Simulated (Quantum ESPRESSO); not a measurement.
## FeAgO2: parallel and opposed starts

Aim: find out which collinear order of FeAgO2 costs least.

Method: PBE with U = 4.5 eV on Fe d (ortho-atomic projectors); plane waves with GBRV 1.5 PBE potentials, no spin-orbit coupling, in Quantum ESPRESSO 7.5.

Report form: the programs' logs are mostly left out.

## Step 1: The structure

Symmetry: R-3m, No. 166, trigonal system. The conventional cell has a = 3.039 Å, b = 3.039 Å, c = 18.590 Å, α = 90.00°, β = 90.00°, γ = 120.00°. Nearest to Fe lie 6 O at 2.04 Å. Nearest to Ag lie 2 O at 2.07 Å. O has 3 Fe at 2.04 Å and 1 Ag at 2.07 Å nearest. Farther neighbours and most contacts between anions are not listed.

The cell comes from the Crystallography Open Database.

## Step 2: Run 1, typed as ferro +

The signs are those of the starting moments on the seeded atoms, the atoms that are given a moment.

pw.in reads:

```
&CONTROL
  calculation = 'scf'
  prefix = 'pwscf'
  outdir = './tmp'
  pseudo_dir = './pseudo'
  disk_io = 'nowf'
/
&SYSTEM
  ibrav = 0
  celldm(1) = 8
  nat = 4
  ntyp = 3
  ecutwfc = 40
  ecutrho = 280
  nbnd = 34
  occupations = 'smearing'
  smearing = 'fd'
  degauss = 0.00367493
  nspin = 2
  starting_magnetization(1) = 0.25
  starting_magnetization(2) = 0
  starting_magnetization(3) = 0
/
&ELECTRONS
  conv_thr = 8d-09
  electron_maxstep = 150
  mixing_beta = 0.3
/
ATOMIC_SPECIES
Fe     55.8450 fe_pbe_v1.5.uspp.F.UPF
Ag    107.8682 ag_pbe_v1.4.uspp.F.UPF
O      15.9990 o_pbe_v1.2.uspp.F.UPF
CELL_PARAMETERS alat
   0.3589416665844    0.2072350678147    1.4637503607076
  -0.3589416665844    0.2072350678147    1.4637503607076
   0.0000000000000   -0.4144701356531    1.4637503607076
ATOMIC_POSITIONS crystal
Fe      0.5000000000    0.5000000000    0.5000000000
Ag      0.0000000000    0.0000000000    0.0000000000
O       0.1112000000    0.1112000000    0.1112000000
O       0.8888000000    0.8888000000    0.8888000000
K_POINTS automatic
10 10 10 0 0 0
HUBBARD {ortho-atomic}
U Fe-3d 4.5000
```

The run is started by

```bash
> OMP_NUM_THREADS=1 mpirun -n 4 pw.x -nk 4 -in pw.in > pw.out
```

It took 4.2 min on 4 MPI ranks of Arm Neoverse V2, shared host; peak memory 0.73 GiB.

Spin moment in the atom's sphere by atom:

```csv
atom,spin moment in the atom's sphere (μB)
Fe1,4.00
Ag2,0.04
O3,0.28
O4,0.28
```

This step gave:

- smearing term TS: 2.82e-7 eV
- magnetization: 5 μB
- absolute magnetization: 5.003 μB
- final state: ferromagnetic

Spin density in the ac plane of the conventional cell at fractional y = 0.000, with atoms of Fe and Ag and O within 0.2 Å of it.

Ten even steps from '_' (0.00 × 1e0 e/Å³) to '@' (5.75 × 1e0 e/Å³), each cell a mean:
```
____________________________
____________________________
____________________________
____________________________
____________________________
____________________________
____________________________
____________________________
____________________________
____________________________
____________________________
@@##--________________..--%%
**==..__________________::++
____________________________
____________________________
____________________________
____________________________
____________________________
____________________________
____________________________
____________________________
____________________________
____________________________
____________________________
```
Columns run along a (3.0 Å), rows up along c (18.6 Å), edges of the conventional cell, whose origin can differ from the input's. Atoms in or near the plane, at fractional coordinates: Fe at (0.00, 0.50), Ag at (0.00, 0.00), O at (0.00, 0.11), O at (0.00, 0.89).

Valence density in the ac plane of the conventional cell at fractional y = 0.000, with atoms of Fe and Ag and O within 0.2 Å of it. It is the smooth field of the valence electrons, not physical close to the nuclei.

Values in e/Å³, 24 rows by 14 columns, each cell a mean:
```
 8  8  5  2  1  0  0  0  0  0  1  3  6  8
 1  1  1  0  0  0  0  0  0  0  0  0  1  1
 6  5  3  1  0  0  0  0  0  0  1  2  4  6
 2  1  1  1  0  0  0  0  0  0  0  1  1  1
 0  0  0  0  0  0  1  1  0  0  0  0  0  0
 0  0  0  0  0  0  0  0  0  0  0  0  0  0
 0  0  0  0  0  0  0  0  0  0  0  0  0  0
 0  0  0  0  0  1  1  1  1  1  0  0  0  0
 0  0  0  0  0  0  1  1  1  0  0  0  0  0
 0  0  0  0  0  0  0  0  0  0  0  0  0  0
 0  0  0  0  0  0  0  0  0  0  0  0  0  0
14 13  6  1  0  0  0  0  0  0  1  2  8 14
11  9  4  1  0  0  0  0  0  0  0  1  5 10
 0  0  0  0  0  0  0  0  0  0  0  0  0  0
 0  0  0  0  0  0  0  0  0  0  0  0  0  0
 0  0  0  0  0  1  1  1  1  1  0  0  0  0
 0  0  0  0  0  0  1  1  1  0  0  0  0  0
 0  0  0  0  0  0  0  0  0  0  0  0  0  0
 0  0  0  0  0  0  0  1  0  0  0  0  0  0
 0  0  0  0  0  0  1  1  0  0  0  0  0  0
 3  2  1  1  0  0  0  0  0  0  0  1  2  2
 5  5  3  1  0  0  0  0  0  0  1  1  3  5
 1  1  1  0  0  0  0  0  0  0  0  0  1  1
 9 10  7  3  1  0  0  0  0  0  1  4  8 10
```
Columns run along a (3.0 Å), rows up along c (18.6 Å), edges of the conventional cell, whose origin can differ from the input's. Atoms in or near the plane, at fractional coordinates: Fe at (0.00, 0.50), Ag at (0.00, 0.00), O at (0.00, 0.11), O at (0.00, 0.89).

## Step 3: Run 2 (antiferro q=(1/2,1/2,1/2) +−)

The cell is doubled to 8 atoms to hold this order. The wavevector q is in fractions of the reciprocal vectors of the crystal's primitive cell, as the cells of these inputs are built from it; moments change sign between cells as cos(2π q·R).

pw.in reads:

```
&CONTROL
  calculation = 'scf'
  prefix = 'pwscf'
  outdir = './tmp'
  pseudo_dir = './pseudo'
  disk_io = 'nowf'
/
&SYSTEM
  ibrav = 0
  celldm(1) = 8
  nat = 8
  ntyp = 4
  ecutwfc = 40
  ecutrho = 280
  nbnd = 60
  occupations = 'smearing'
  smearing = 'fd'
  degauss = 0.00367493
  nspin = 2
  starting_magnetization(1) = 0.25
  starting_magnetization(2) = -0.25
  starting_magnetization(3) = 0
  starting_magnetization(4) = 0
/
&ELECTRONS
  conv_thr = 1.6d-08
  electron_maxstep = 150
  mixing_beta = 0.3
/
ATOMIC_SPECIES
Fe1    55.8450 fe_pbe_v1.5.uspp.F.UPF
Fe2    55.8450 fe_pbe_v1.5.uspp.F.UPF
Ag    107.8682 ag_pbe_v1.4.uspp.F.UPF
O      15.9990 o_pbe_v1.2.uspp.F.UPF
CELL_PARAMETERS alat
   0.7178833331688    0.4144701356295    2.9275007214152
   0.0000000000000    0.4144701356295    2.9275007214152
   0.3589416665844   -0.2072350678384    2.9275007214152
ATOMIC_POSITIONS crystal
Fe1     0.7500000000    0.5000000000    0.5000000000
Fe2     0.2500000000    0.5000000000    0.5000000000
Ag      0.0000000000    0.0000000000    0.0000000000
Ag      0.5000000000    0.0000000000    0.0000000000
O       0.9444000000    0.1112000000    0.1112000000
O       0.4444000000    0.1112000000    0.1112000000
O       0.5556000000    0.8888000000    0.8888000000
O       0.0556000000    0.8888000000    0.8888000000
K_POINTS automatic
5 10 10 0 0 0
HUBBARD {ortho-atomic}
U Fe1-3d 4.5000
U Fe2-3d 4.5000
```

Run time: 22 min. Hardware: 4 MPI ranks; peak memory 3.1 GiB.

Residual by cycle:

cycle, log10 residual and a bar from the least value:
```
        1        3.0 ############################
        2        3.4 ##############################
        4        1.5 #####################
        5        1.5 #####################
        7        1.3 ####################
        8        1.2 ####################
       10        0.5 ################
       11        0.3 ################
       13       -1.0 ##########
       14       -1.3 ########
       16       -2.6 ##
       17       -3.1
```

The run was cut off at its time limit.

After 17 cycles the residual stands at 8.5e-4.

## Step 4: Run 3, typed as antiferro q=(0,0,1/2) +−

The cell is doubled to 8 atoms to hold this order.

pw.in reads:

```
&CONTROL
  calculation = 'scf'
  prefix = 'pwscf'
  outdir = './tmp'
  pseudo_dir = './pseudo'
  disk_io = 'nowf'
/
&SYSTEM
  ibrav = 0
  celldm(1) = 8
  nat = 8
  ntyp = 4
  ecutwfc = 40
  ecutrho = 280
  nbnd = 60
  occupations = 'smearing'
  smearing = 'fd'
  degauss = 0.00367493
  nspin = 2
  starting_magnetization(1) = 0.25
  starting_magnetization(2) = -0.25
  starting_magnetization(3) = 0
  starting_magnetization(4) = 0
/
&ELECTRONS
  conv_thr = 1.6d-08
  electron_maxstep = 150
  mixing_beta = 0.3
/
ATOMIC_SPECIES
Fe1    55.8450 fe_pbe_v1.5.uspp.F.UPF
Fe2    55.8450 fe_pbe_v1.5.uspp.F.UPF
Ag    107.8682 ag_pbe_v1.4.uspp.F.UPF
O      15.9990 o_pbe_v1.2.uspp.F.UPF
CELL_PARAMETERS alat
   0.3589416665844    0.2072350678147    1.4637503607076
  -0.3589416665844    0.2072350678147    1.4637503607076
   0.0000000000000   -0.8289402713062    2.9275007214152
ATOMIC_POSITIONS crystal
Fe1     0.5000000000    0.5000000000    0.2500000000
Fe2     0.5000000000    0.5000000000    0.7500000000
Ag      0.0000000000    0.0000000000    0.0000000000
Ag      0.0000000000    0.0000000000    0.5000000000
O       0.1112000000    0.1112000000    0.0556000000
O       0.1112000000    0.1112000000    0.5556000000
O       0.8888000000    0.8888000000    0.4444000000
O       0.8888000000    0.8888000000    0.9444000000
K_POINTS automatic
10 10 5 0 0 0
HUBBARD {ortho-atomic}
U Fe1-3d 4.5000
U Fe2-3d 4.5000
```

It took 19 min on 4 MPI ranks; peak memory 2.1 GiB.

Residual by cycle:

cycle, log10 residual and a bar from the least value:
```
        1        3.0 ############################
        2        3.4 ##############################
        4        1.5 ######################
        5        1.5 ######################
        7        1.3 #####################
        8        1.2 #####################
       10        0.3 #################
       11        0.3 #################
       13       -1.4 ##########
       14       -2.0 ########
       16       -3.0 ####
       17       -3.9
```

The run was cut off at its time limit.

After 17 cycles the residual stands at 1.2e-4.

## Step 5: Run 4, typed as antiferro q=(0,1/2,1/2) +−

The cell is doubled to 8 atoms to hold this order.

pw.in reads:

```
&CONTROL
  calculation = 'scf'
  prefix = 'pwscf'
  outdir = './tmp'
  pseudo_dir = './pseudo'
  disk_io = 'nowf'
/
&SYSTEM
  ibrav = 0
  celldm(1) = 8
  nat = 8
  ntyp = 4
  ecutwfc = 40
  ecutrho = 280
  nbnd = 60
  occupations = 'smearing'
  smearing = 'fd'
  degauss = 0.00367493
  nspin = 2
  starting_magnetization(1) = 0.25
  starting_magnetization(2) = -0.25
  starting_magnetization(3) = 0
  starting_magnetization(4) = 0
/
&ELECTRONS
  conv_thr = 1.6d-08
  electron_maxstep = 150
  mixing_beta = 0.3
/
ATOMIC_SPECIES
Fe1    55.8450 fe_pbe_v1.5.uspp.F.UPF
Fe2    55.8450 fe_pbe_v1.5.uspp.F.UPF
Ag    107.8682 ag_pbe_v1.4.uspp.F.UPF
O      15.9990 o_pbe_v1.2.uspp.F.UPF
CELL_PARAMETERS alat
   0.3589416665844    0.2072350678147    1.4637503607076
  -0.7178833331688    0.4144701356295    2.9275007214152
  -0.3589416665844   -0.2072350678384    2.9275007214152
ATOMIC_POSITIONS crystal
Fe1     0.5000000000    0.0000000000    0.5000000000
Fe2     0.5000000000    0.5000000000    0.5000000000
Ag      0.0000000000    0.0000000000    0.0000000000
Ag      0.0000000000    0.5000000000    0.0000000000
O       0.1112000000    0.0000000000    0.1112000000
O       0.1112000000    0.5000000000    0.1112000000
O       0.8888000000    0.0000000000    0.8888000000
O       0.8888000000    0.5000000000    0.8888000000
K_POINTS automatic
10 5 10 0 0 0
HUBBARD {ortho-atomic}
U Fe1-3d 4.5000
U Fe2-3d 4.5000
```

It took 12 min on 4 MPI ranks; peak memory 2.5 GiB.

Residual by cycle:

cycle, log10 residual and a bar from the least value:
```
        1        3.0 ########################
        2        3.4 ##############################
        3        2.4 ##############
        4        1.5 
        5        1.5
```

The run was cut off at its time limit.

After 5 cycles the residual stands at 33.

## Step 6: Occupations of the corrected shells in the lowest state

Occupations of the Hubbard shells:

```csv
block,type,shell,spin,electrons,occupation numbers
1,Fe,3d,up,4.981,0.995 0.995 0.996 0.997 0.997
1,Fe,3d,down,0.7068,0.049 0.066 0.066 0.263 0.263
```

## Step 7: Outcome

| Item | Value |
| --- | --- |
| state of the parallel start | ferromagnetic (from ferro +) |
| largest site moment | 4.00 μB |

No opposed start converged, so the orders are not ranked.

[Logs and program files are shortened in this print: banners, set-up blocks, solver, clock and traceback lines can be left out without a mark of their own.]

[Logs are printed without paths, hosts, clocks, repeated set-up lines and the standing remarks that a program may print on its own settings, such as how far it seeks lower states.]

[Hosts, paths, dates, database ids (printed as entryN), source tags and the programs' standing remarks are cut or masked in the printed files.]

[Where a cell is said to come from a database of computed structures, the database is the Materials Project.]
